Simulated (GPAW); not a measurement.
Consider BN (Qingsongite, F-43m).

```
N B
1.0
     0.00000    1.80750    1.80750
     1.80750    0.00000    1.80750
     1.80750    1.80750    0.00000
N B
1 1
Direct
  0.75000 0.75000 0.75000
  0.00000 0.00000 0.00000
```

Absorber: atom 2, with 4 N at 1.57 Å (tetrahedral, site symmetry -43m). Method: GPAW, LDA, full core hole (charged cell), 16-atom cell with 5.1 Å between holes, 6×6×6 k points, dipole transitions, Gaussian full width 0.9 eV up to 4 eV, rising linearly to 3.5 eV at 25 eV.

Question: Where do the maxima of the B K edge fall?

Main maxima up to 21 eV above the zero (height): 1.6 eV (2.85), 3.7 eV (3.76), 9.9 eV (0.77) and 20.5 eV (1.26). A K edge sees empty p states; a tetrahedral site has σ* states alone, so there is no π* peak. The total-energy difference plus the lowest empty eigenvalue puts the zero at 195.14 eV. One term is added: -5.56 eV, since the hole is spin-paired here and a spin-polarised one costs that much less in the free atom (computed apart). The photon energy is then 189.58 eV. The functional and the charged cell's background leave an error in such absolute values: in the free atom LDA prices this hole 2.2 eV below PBE (computed apart), and PBE is itself good to a few eV.

The B K spectrum (energy from the lowest empty level; intensity scaled to a mean of 1 over the first 20 eV):

| E (eV) | intensity |
| --- | --- |
| -2.0 | 0.00 |
| -1.5 | 0.00 |
| -1.0 | 0.00 |
| -0.5 | 0.02 |
| 0.0 | 0.15 |
| 0.5 | 0.63 |
| 1.0 | 1.67 |
| 1.5 | 2.79 |
| 2.0 | 2.35 |
| 2.5 | 1.95 |
| 3.0 | 2.60 |
| 3.5 | 3.58 |
| 4.0 | 3.47 |
| 4.5 | 2.23 |
| 5.0 | 1.49 |
| 5.5 | 1.31 |
| 6.0 | 1.18 |
| 6.5 | 1.00 |
| 7.0 | 0.76 |
| 7.5 | 0.64 |
| 8.0 | 0.61 |
| 8.5 | 0.60 |
| 9.0 | 0.65 |
| 9.5 | 0.74 |
| 10.0 | 0.76 |
| 10.5 | 0.68 |
| 11.0 | 0.55 |
| 11.5 | 0.43 |
| 12.0 | 0.35 |
| 12.5 | 0.30 |
| 13.0 | 0.25 |
| 13.5 | 0.23 |
| 14.0 | 0.24 |
| 14.5 | 0.28 |
| 15.0 | 0.32 |
| 15.5 | 0.34 |
| 16.0 | 0.33 |
| 16.5 | 0.31 |
| 17.0 | 0.32 |
| 17.5 | 0.36 |
| 18.0 | 0.45 |
| 18.5 | 0.61 |
| 19.0 | 0.81 |
| 19.5 | 1.03 |
| 20.0 | 1.20 |
| 20.5 | 1.26 |
| 21.0 | 1.20 |
| 21.5 | 1.03 |

The holes are only 5.1 Å apart, so the shape is probably not converged with cell size; no larger cell was run here. The mesh is coarse (0.25 Å⁻¹ between points), so small maxima may be mesh ripples. Lifetime broadening is put in by hand, and intensities beyond about 20 eV depend on it and on the partial waves. The structure is a published determination, not relaxed.

Measured cost of the runs behind these results (GPAW, LDA, BN, cutoff 500 eV), all on 4 MPI ranks of Arm Neoverse V1, shared host:

| run | atoms | k-mesh | spectrum's k-mesh | empty bands | core hole | wall time |
| --- | --- | --- | --- | --- | --- | --- |
| SCF | 2 | 12×12×12 | – | – | – | 3.8 s |
| core-level spectrum | 16 | 4×4×4 | 6×6×6 | 59 | FCH | 32 s |

[Banner, clock and machine lines of the logs are left out without a mark of their own.]

[Logs are printed without paths, hosts, clocks, repeated set-up lines and the standing remarks that a program may print on its own settings, such as how far it seeks lower states.]

[Hosts, paths, dates, database ids (printed as entryN), source tags and the programs' standing remarks are cut or masked in the printed files.]

[Lists of maxima count a maximum above −3 eV only where it reaches 4 % of the highest in the window and stands out from its surroundings by 2 % of it (1.5 % where it reaches 55 %); shoulders and weaker maxima are passed over, and of the rest the first, up to two pre-edge ones and the few strongest are named.]
